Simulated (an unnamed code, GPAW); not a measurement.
## Energy-loss spectra of InTe (model structure) at finite momentum

What would EELS show for InTe (model structure) at finite q? The cell was made here by substitution or stacking, whether or not such a phase is known. The cell is first relaxed with the unnamed code.

Program: GPAW 26.7.0. Level of theory: DFT, revPBE, plane-wave PAW (GPAW data sets), scalar-relativistic, RPA, finite momentum transfer. Results are calculated unless marked as measured.

**1. The structure**

The cell holds 4 atoms: 2 Te and 2 In. Cell: a = 4.298 Å, b = 4.298 Å, c = 35.071 Å, α = 90.0°, β = 90.0°, γ = 120.0°. All Se replaced by Te in a single layer of InSe. Vacuum lies along c. The height across the vacuum is the one that the program set for its solve, not the one typed.

**2. Relaxation**

Spectra hang on bond lengths, so the cell is first brought to its minimum.

This step: DFT, revPBE, plane-wave PAW, default files, scalar-relativistic, relaxation (unnamed code).

File input.yaml:

```yaml
crystal:
  lattice:
    - [4.2975840272, 2.9e-09, 0.0]
    - [-2.1487920161, 3.721816941, 0.0]
    - [0.0, 0.0, 21.30730456]
  atoms:
    - { symbol: Te, position: [0.3333333333, 0.6666666667, 0.63224258] }
    - { symbol: Te, position: [0.3333333333, 0.6666666667, 0.36775742] }
    - { symbol: In, position: [0.0, 0.0, 0.56962125] }
    - { symbol: In, position: [0.0, 0.0, 0.43037875] }
  periodic: [true, true, false]
kpoints:
  mp_grid: { grid: [6, 6, 1] }
scf:
  occupations: { method: fermi_dirac, width: 0.05 }
hamiltonian:
  xc: revpbe
output:
  forces: true
  stress: true
relax:
  f_tol: 0.02
  max_steps: 50
  cell: {}
```

Started as:

```bash
$ dft run input.yaml --threads 1 --pin off --max-ram 4096MiB --backend cpu --events-out ev --progress --plain --runs-dir out
```

Numbers of over 12 decimals in the logs are rounded to 6 here.

Log:

```text
[...]
cell:  # Å, volume = 598.8365 Å³
    - [4.440329, 2.989479829642514e-9, 0]
    - [-2.220165, 3.845438, 0]
    - [0, 0, 35.070932]
  atoms:
    - { symbol: Te, position: [0.333333, 0.666667, 0.383648] }
    - { symbol: Te, position: [0.333333, 0.666667, 0.223901] }
    - { symbol: In, position: [-1.6439810432168793e-17, 1.8503717076202506e-17, 0.344423] }
    - { symbol: In, position: [-1.5941694448423367e-17, 1.8503717075815265e-17, 0.263125] }
[key lines of the parts left out:]
SCF converged after 8 iterations
Free energy (F): -25181.790407 eV
Fermi energy:    -4.674355 eV
P = ½ c Tr σ = 0.0151 N/m
```

Elapsed: 58 s, on 1 thread of Arm Neoverse V2, shared host; peak memory 0.62 GiB.

With the open boundary the program solves in a cell lengthened to 35.1 Å along the normal; volumes below are of that cell.

Relaxation path:

```csv
step,energy less that of the first step (eV),largest force component (eV/Å),volume (Å³)
1,0.0000,1.0829,560.95
2,0.1284,2.2593,581.71
3,-0.1519,0.0632,585.32
4,-0.1597,0.0490,594.97
5,-0.1605,0.0036,598.84
6*,-0.1622,0.0038,598.84
```

Relaxation steps marked * repeat the geometry before them on a plane-wave basis chosen anew for their cell, so energy and pressure can jump there. Relaxation step 2 was tried and not accepted.

Forces are held to the 12 operations that the run works with; a distortion that breaks them can't arise in this run.

```csv
cell as run,before,after,change
a (Å),4.298,4.440,+3.3 %
b (Å),4.298,4.440,+3.3 %
```

The atoms that moved most (Å, along periodic axes as changes of fractional coordinates times the final cell, across vacuum about the mean position):

```
atom     dx     dy      dz  length
 In3  0.000  0.000  -0.058   0.058
 In4  0.000  0.000   0.058   0.058
 Te2  0.000  0.000   0.016   0.016
 Te1  0.000  0.000  -0.016   0.016
```

Final coordinates:

```
Te In
1.0
     4.44033    0.00000    0.00000
    -2.22016    3.84544    0.00000
     0.00000    0.00000   35.07093
Te In
2 2
Direct
  0.33333 0.66667 0.38365
  0.33333 0.66667 0.22390
  0.00000 0.00000 0.34442
  0.00000 0.00000 0.26313
```

The relaxation ends with a largest force component of 0.0038 eV/Å.

**3. Ground state**

The self-consistent density comes first; it also tells whether there is a gap, which decides the occupations and the need for a Drude term.

This step: DFT, revPBE, plane-wave PAW (GPAW data sets), scalar-relativistic, ground state (GPAW 26.7.0).

The cell differs from the one that the last finished run ended in (c 35.071 → 21.307 Å).

File gs.py:

```python
from ase import Atoms
from ase.dft.bandgap import bandgap
from gpaw import GPAW, PW, FermiDirac

atoms = Atoms(['Te', 'Te', 'In', 'In'],
              cell=[[4.440329110898, 0.000000002972, 0.000000000000],
                    [-2.220164558023, 3.845437809715, 0.000000000000],
                    [0.000000000000, 0.000000000000, 21.307304560000]],
              scaled_positions=[[0.333333333333, 0.666666666667, 0.631468843000],
                                [0.333333333333, 0.666666666667, 0.368531157000],
                                [1.000000000000, 0.000000000000, 0.566906453000],
                                [1.000000000000, 0.000000000000, 0.433093547000]],
              pbc=[True, True, False])
atoms.calc = GPAW(mode=PW(450), xc='revPBE', kpts={'size': (6, 6, 1), 'gamma': True},
                  occupations=FermiDirac(0.05), maxiter=150, txt='gs.txt')
print('energy (eV)', atoms.get_potential_energy())
print('Fermi level (eV)', atoms.calc.get_fermi_level())
print('valence electrons', atoms.calc.get_number_of_electrons())
print('gap (eV)', bandgap(atoms.calc, output=None)[0])
print('direct gap (eV)', bandgap(atoms.calc, direct=True, output=None)[0])
atoms.calc.write('gs.gpw')
```

Started as:

```bash
$ OMP_NUM_THREADS=1 python gs.py
```

Log:

```text
__  _  _
 | _ |_)|_||  |
 |__||  | ||/\| - 26.7.0

Versions:
  Python: 3.12.14
  ASE:    3.29.0
  Numpy:  2.5.5
  Scipy:  1.18.1
  Libxc:  7.0.0

Input parameters:
  mode=PW(ecut=450.000000),
  kpts=MonkhorstPack(size=(6, 6, 1), gamma=True),
  maxiter=150,
  occupations=Occupations(name='fermi-dirac', width=0.05, fixmagmom=False),
  xc=XC(name='revPBE')

Diagonalizing LCAO Hamiltonian
Converting LCAO to pw mode

[...]
|         24 |         3.107 |     0.000 |
|         25 |         3.171 |     0.000 |

Gap: 1.237 eV
Transition (v -> c):
  (s=0, k=1, n=18, [0.17, 0.00, 0.00]) -> (s=0, k=0, n=19, [0.00, 0.00, 0.00])
Direct/indirect transitions are different
Direct gap: 1.252 eV
Transition at: (s=0, k=0, n=18, [0.00, 0.00, 0.00])
vacuum-level: 3.646  # V

--- standard output ---
energy (eV) -12.237595
Fermi level (eV) -1.044014
valence electrons 38.0
gap (eV) 1.237348
direct gap (eV) 1.251619
[key lines of the parts left out:]
Converged in 11 steps
Free energy:     -12.237595
dipole moment: (-18.212978, -23.902143, -0.000605)  # |e|*Ang
```

Numbers from this step:

| Item | Value |
| --- | --- |
| energy | -12.24 eV |
| Fermi energy | -1.044 eV |
| gap on the k-mesh | 1.237 eV |
| direct gap on the mesh | 1.252 eV |
| electrons | 38 |

There is a gap, 1.24 eV on this mesh (points off the mesh can give less).

**4. Bands for the response**

The response needs many more empty bands than the density does.

This step: DFT, revPBE, plane-wave PAW (GPAW data sets), scalar-relativistic, bands at fixed density (GPAW 26.7.0).

File nscf.py:

```python
from ase.dft.bandgap import bandgap
from gpaw import GPAW, FermiDirac

calc = GPAW('gs.gpw').fixed_density(kpts={'size': (17, 17, 1), 'gamma': True}, nbands=80, convergence={'bands': 74},
                                    occupations=FermiDirac(0.001), txt='nscf.txt')
print('gap (eV)', bandgap(calc, output=None)[0])
print('direct gap (eV)', bandgap(calc, direct=True, output=None)[0])
print('top band over the Fermi level (eV)', min(calc.get_eigenvalues(kpt=k)[73] for k in range(len(calc.get_ibz_k_points()))) - calc.get_fermi_level())
calc.write('full.gpw', mode='all')
```

Started as:

```bash
$ OMP_NUM_THREADS=1 python nscf.py
```

Log:

```text
Diagonalizing LCAO Hamiltonian
Converting LCAO to pw mode
convergence criteria:
- Maximum integral of absolute [eigenst]ate change: 4e-08 eV^2 / valence electron
maximum number of iterations: 150

SCF iterations
|iter     |      energy | eigst |  dens |
|iter:   1||             | +3.52 |       |
|iter:   2||             | +2.16 |       |
|iter:   3||             | +1.32 |       |
[...]
|iter:  18||             | -6.68 |       |
|iter:  19||             | -7.06 |       |
|iter:  20||             | -7.41c|       |
SCF steps: 20
  __  _  _
 | _ |_)|_||  |
 |__||  | ||/\| - 26.7.0

Versions:
  Python: 3.12.14
  ASE:    3.29.0
  Numpy:  2.5.5
  Scipy:  1.18.1
  Libxc:  7.0.0

Input parameters:
  mode=PW(ecut=450.000000),
  convergence={'bands': 74},
  gpts=array([ 24,  24, 105]),
  kpts=MonkhorstPack(size=(17, 17, 1), gamma=True),
  maxiter=150,
  nbands=80,
  occupations=Occupations(name='fermi-dirac', width=0.001, fixmagmom=False),
  parallel={},
  xc=XC(name='revPBE')

--- standard output ---
gap (eV) 1.201405
direct gap (eV) 1.251619
top band over the Fermi level (eV) 16.396042
```

Read-outs, printed or worked out from the files:

- gap on the k-mesh: 1.201 eV

**5. Loss at finite momentum**

At finite momentum transfer the loss function −Im 1/ε shows plasmons and single-particle transitions.

This step: DFT, revPBE, plane-wave PAW (GPAW data sets), scalar-relativistic, RPA, finite momentum transfer (GPAW 26.7.0).

File eels.py:

```python
import numpy as np
from gpaw.response.df import DielectricFunction

df = DielectricFunction('full.gpw', frequencies={'type': 'nonlinear', 'domega0': 0.03, 'omega2': 8},
                        ecut=50,
                        eta=0.1,
                        nbands=74,
                        truncation='2D',
                        txt='df.txt')
for i, q_c in enumerate([[0.1176470588, 0.1176470588, 0.0000000000], [0.2352941176, 0.2352941176, 0.0000000000], [0.4705882353, 0.4705882353, 0.0000000000]]):
    df.get_eels_spectrum(xc='RPA', q_c=np.array(q_c), filename=f'eels_{i}.csv')
```

Started as:

```bash
$ OMP_NUM_THREADS=1 python eels.py
```

Log:

```text
Using integrator: PointIntegrator
NonLinearFrequencyDescriptor(from 0.000 to 32.540 eV, 405 points)
Nonperiodic BCs:  [False False  True]
Using integrator: PointIntegrator
NonLinearFrequencyDescriptor(from 0.000 to 32.540 eV, 405 points)
Nonperiodic BCs:  [False False  True]

Calculating chi0 body with:
    Ground state adapter containing:
    Number of spins: 1
    Number of kpoints: 289
    Number of irreducible kpoints: 33
    Number of completely occupied states: 19
    Number of partially occupied states: 19

    Linear response parametrization:
    q_c: [0.1176470588, 0.1176470588, 0.0]
    Number of frequency points: 405
    Planewave cutoff: 50.0
    Number of bands: 74
    Number of planewaves: 301
    Broadening (eta): 0.1

Integrating chi0 body.

Symmetries of q_c:
    Direct symmetries (Uq -> q): 2
    Indirect symmetries (TUq -> q): 2
In total 4 allowed symmetries.

153 groups of equivalent kpoints. 47.058824% reduction.

Integral kind: spectral function
```

Read-outs, printed or worked out from the files:

| Item | Value |
| --- | --- |
| centre of weight of the strongest loss peak in the window | 11.50 eV |

The loss function −Im 1/ε(q,E) has structure finer than the step of the table below, so its rows give means over 0.5 eV, whole bins alone (the curve runs from 0 to 16.3 eV). Peaks (eV: height): q = 0.33 Å⁻¹ 11.48: 1.00; q = 0.67 Å⁻¹ 15.05: 0.648; q = 1.33 Å⁻¹ 9.82: 0.208, 11.18: 0.245, 15.73: 0.253.

The momentum lies along (0.50, 0.87, 0.00); shown as far as the bands summed reach, 16 eV; for a sheet the height is as the program scales it. Loss function −Im 1/ε(q,E) against energy loss; means over each step:

| energy loss (eV) | q = 0.33 Å⁻¹ | q = 0.67 Å⁻¹ | q = 1.33 Å⁻¹ |
| --- | --- | --- | --- |
| 0.5 | 7.9e-4 | 5.0e-4 | 2.4e-4 |
| 1.0 | 0.00171 | 0.00108 | 5.3e-4 |
| 1.5 | 0.00305 | 0.00191 | 0.00100 |
| 2.0 | 0.00761 | 0.00471 | 0.00314 |
| 2.5 | 0.0276 | 0.0152 | 0.00731 |
| 3.0 | 0.0487 | 0.0272 | 0.0210 |
| 3.5 | 0.0711 | 0.0549 | 0.0402 |
| 4.0 | 0.118 | 0.0963 | 0.0416 |
| 4.5 | 0.150 | 0.126 | 0.0322 |
| 5.0 | 0.176 | 0.103 | 0.0398 |
| 5.5 | 0.218 | 0.121 | 0.0481 |
| 6.0 | 0.203 | 0.151 | 0.0605 |
| 6.5 | 0.291 | 0.192 | 0.0551 |
| 7.0 | 0.406 | 0.210 | 0.0498 |
| 7.5 | 0.474 | 0.255 | 0.0659 |
| 8.0 | 0.479 | 0.245 | 0.0772 |
| 8.5 | 0.523 | 0.228 | 0.0888 |
| 9.0 | 0.555 | 0.241 | 0.109 |
| 9.5 | 0.623 | 0.278 | 0.154 |
| 10.0 | 0.664 | 0.310 | 0.189 |
| 10.5 | 0.817 | 0.306 | 0.174 |
| 11.0 | 0.910 | 0.344 | 0.229 |
| 11.5 | 0.973 | 0.451 | 0.213 |
| 12.0 | 0.872 | 0.438 | 0.179 |
| 12.5 | 0.761 | 0.441 | 0.185 |
| 13.0 | 0.664 | 0.456 | 0.197 |
| 13.5 | 0.667 | 0.494 | 0.200 |
| 14.0 | 0.575 | 0.560 | 0.215 |
| 14.5 | 0.489 | 0.582 | 0.224 |
| 15.0 | 0.433 | 0.616 | 0.241 |
| 15.5 | 0.363 | 0.547 | 0.249 |
| 16.0 | 0.337 | 0.494 | 0.234 |

**6. What came out**

| Quantity | Value |
| --- | --- |
| centre of weight of the strongest loss peak in the window (loss at finite momentum, q = 0.33 per Å) | 11.5 eV |

In words: At q = 0.33 Å⁻¹ the loss function has distinct maxima near 5.5 eV and 11.5 eV. Heights and fine structure depend on the k-mesh and the broadening typed. Spin-orbit coupling is left out although heavy atoms are present. The window ends at 16 eV, and stronger loss can lie above it. Excitons are missing, and the revPBE gap sets the onset of loss too low as a rule. Besides steps told in other documents, this task had 1 step that the program refused or didn't finish; those not told in a step above aren't shown.

[Machine, clock and banner lines and Python warnings are left out of the logs.]

[Logs are printed without paths, hosts, clocks, repeated set-up lines and the standing remarks that a program may print on its own settings, such as how far it seeks lower states.]

[Hosts, paths, dates, database ids (printed as entryN), source tags and the programs' standing remarks are cut or masked in the printed files.]
